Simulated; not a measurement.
**Predicting a coupling of GdCd2 from a short series in added charge**

One exchange coupling of GdCd2 was computed for several values of added charge. Fit a simple law to all rows but one, and predict the row left out.

Calculated with an electronic-structure code; PBEsol with U = 6 eV on Gd f; plane-wave spin-polarised DFT, collinear, default PAW files, exchange couplings from one run's states.

### 1. The starting structure

Symmetry: P6/mmm, No. 191, hexagonal system. Conventional cell: a = 4.965 Å, b = 4.965 Å, c = 3.481 Å, α = 90.00°, β = 90.00°, γ = 120.00°. Nearest to Gd lie 12 Cd at 3.35 Å and 2 Gd at 3.48 Å. Nearest to Cd lie 3 Cd at 2.87 Å and 6 Gd at 3.35 Å. Farther neighbours are not listed.

Structure file:

```cif
data_structure
_symmetry_space_group_name_H-M 'P 1'
_symmetry_Int_Tables_number 1
_cell_length_a 4.9646
_cell_length_b 4.9646
_cell_length_c 3.4808
_cell_angle_alpha 90.000
_cell_angle_beta 90.000
_cell_angle_gamma 120.000
_cell_volume 74.30
loop_
_atom_site_label
_atom_site_type_symbol
_atom_site_fract_x
_atom_site_fract_y
_atom_site_fract_z
_atom_site_occupancy
Gd1 Gd 0.00000 0.00000 0.00000 1
Cd2 Cd 0.66667 0.33333 0.50000 1
Cd3 Cd 0.33333 0.66667 0.50000 1
```

### 2. The reference run

input.yaml reads:

```yaml
crystal:
  lattice:
    - [4.9646396048, 0.0, 0.0]
    - [-2.4823198024, 4.2995040184, 0.0]
    - [0.0, 0.0, 3.4808024]
  atoms:
    - { symbol: Gd, position: [0.0, 0.0, 0.0], spin: 7.3 }
    - { symbol: Cd, position: [0.66666667, 0.33333333, 0.5] }
    - { symbol: Cd, position: [0.33333333, 0.66666667, 0.5] }
magnetization:
  spin_polarized: true
kpoints:
  mp_grid: { grid: [10, 10, 12] }
  band_path:
    path:
      - [0.0, 0.0, 0.0]
      - [0.5, 0.0, 0.0]
      - [0.3333333333, 0.3333333333, 0.0]
      - [0.0, 0.0, 0.0]
      - [0.0, 0.0, 0.5]
      - [0.5, 0.0, 0.5]
      - [0.3333333333, 0.3333333333, 0.5]
    npoints: 11
hamiltonian:
  xc: pbesol
  hubbard:
    sites: [{ species: Gd, l: f, u_eff: 6.0 }]
    projectors: ortho-atomic
scf:
  occupations: { method: fermi_dirac, width: 0.1 }
  lower_state_search: "off"
output:
  write_bands: true
  eigenstates:
    nscf_kmesh: { grid: [10, 10, 12] }
    top_band: c87
    exchange_couplings: { magnetic: [{ species: Gd }] }
checkpoint:
  read: ground.run
```

Run with:

```bash
$ dft run input.yaml --threads 4 --pin off --max-ram 8192MiB --backend cpu --events-out ev --progress --plain --runs-dir out
```

Numbers of over 12 decimals in the logs are rounded to 6 here.

What it wrote:

```text
[...]
k-point 1 ↑: bands = [... 25 lower, 5.3511, 5.3811, 5.5178, 5.5178, 6.3406, 12.6716, 12.6716, 13.0758, ... 7 higher]
  k-point 2 ↑: bands = [... 25 lower, 5.3330, 5.4492, 5.4985, 5.4985, 6.6749, 12.9940, 12.9940, 13.4440, ... 7 higher]
  k-point 97 ↓: bands = [... 25 lower, 13.3782, 13.9506, 16.2870, 16.3178, 16.3375, 16.3712, 16.4196, 16.5064, ... 7 higher]
Occupation matrices written to <dir>
[key lines of the parts left out:]
SCF converged after 2 iterations
Magnetization: 7.6577 μB (32.8288 up, 25.1712 down)
Free energy (F): -25597.037057 eV
Fermi energy:    13.692785 eV
```

It took 10 min on 4 threads of Arm Neoverse V1, shared host; peak memory 3.2 GiB; 41 min of CPU time.

The state is ferromagnetic, the couplings are taken by the formula for constrained moments, and E = −Σ J_ij e_i·e_j over ordered pairs of unit vectors. The series follows the Gd–Gd pairs at 3.48 Å that are the strongest in this run. The other runs add or remove electrons against a uniform background charge and converge the same order anew.

### 3. The series

| added electrons n (a cell) | J (meV) | mean-field temperature (K) | largest moment (μB) | cheapest rotation on the mesh | gap |
| --- | --- | --- | --- | --- | --- |
| -0.4 | 5.313 | 102 | 7.27 | negative | none |
| -0.2 | ? | ? | ? | ? | ? |
| 0 | 7.144 | 143 | 7.32 | not negative | none |
| +0.4 | 8.409 | 180 | 7.37 | not negative | none |

The cheapest rotation is the lowest energy of a small turn of the moments; a negative one marks a state that is not the lowest by its couplings. Wanted: J at added electrons n = -0.2.

### 4. The fit

J follows the band filling; over a short range a straight line is the first thing to try: |J| = a + b n.

| x = n | y = \|J\| | x − x̄ | y − ȳ | fit |
| --- | --- | --- | --- | --- |
| -0.4 | 5.313 | -0.4 | -1.64 | 5.407 |
| 0 | 7.144 | 0 | 0.189 | 6.955 |
| 0.4 | 8.409 | 0.4 | 1.45 | 8.503 |

With x̄ = 0 and ȳ = 6.955, least squares gives b = Σ(x − x̄)(y − ȳ)/Σ(x − x̄)² = 3.870 and a = ȳ − b x̄ = 6.955. At x = -0.2 the line gives y = 6.181, so J = 6.18 meV.

### 5. Outcome

```yaml
j_predicted_by_the_fit: 6.18 meV
j_of_the_withheld_run: 6.24 meV
mean_field_temperature_of_the_withheld_run: 122 K
largest_moment_of_the_withheld_run: 7.29 μB
its_cheapest_rotation_and_gap: negative, none
```

The fit predicts 6.18 meV, and the withheld run gave 6.24 meV: a miss of under 1 %. The line holds the rows used within 3 % of J. The size of J changes by 3.9 meV for each added electron a cell. In 3 of the 4 runs the program gave no Tyablikov temperature (state not lowest and mean unsettled). Where the cheapest rotation is negative the state is not the lowest by its own couplings, or nearly so, and the mean-field temperature can be that of another order; the fit is made on J alone.

**Limits.** Doping is by a uniform background charge. Couplings of f moments are uncertain: rigid ones can be several times the constrained ones, and both can miss. Temperatures are mean-field values for classical spins, which lie above the model's own transition. Against total energies, these couplings put the other orders at 10 meV («antiferro q=(0,1/2,0) +−», self-consistent 9.0), 31 meV («antiferro q=(0,1/2,1/2) +−», self-consistent 38) and 38 meV («antiferro q=(0,0,1/2) +−», self-consistent 45) a magnetic atom above «ferro +» (free energies at a smearing of 0.1 eV; pairs out to 11.1 Å, the last 1 Å of which moves the sums by up to 3.6 meV; q in fractions of the reciprocal vectors of the smallest cell). The cell is a computed entry of a database, at its computed volume; whether it is the phase that this substance takes at low temperature was not checked, so the results belong to this structure alone. The program's own search for lower states was off in the run that this rests on. The 4f shell is half filled, so it carries no orbital moment to first order.

[Logs and program files are shortened in this print: banners, set-up blocks, solver, clock and traceback lines can be left out without a mark of their own.]

[Logs are printed without paths, hosts, clocks, repeated set-up lines and the standing remarks that a program may print on its own settings, such as how far it seeks lower states.]

[Hosts, paths, dates, database ids (printed as entryN), source tags and the programs' standing remarks are cut or masked in the printed files.]

[Where a cell is said to come from a database of computed structures, the database is the Materials Project.]
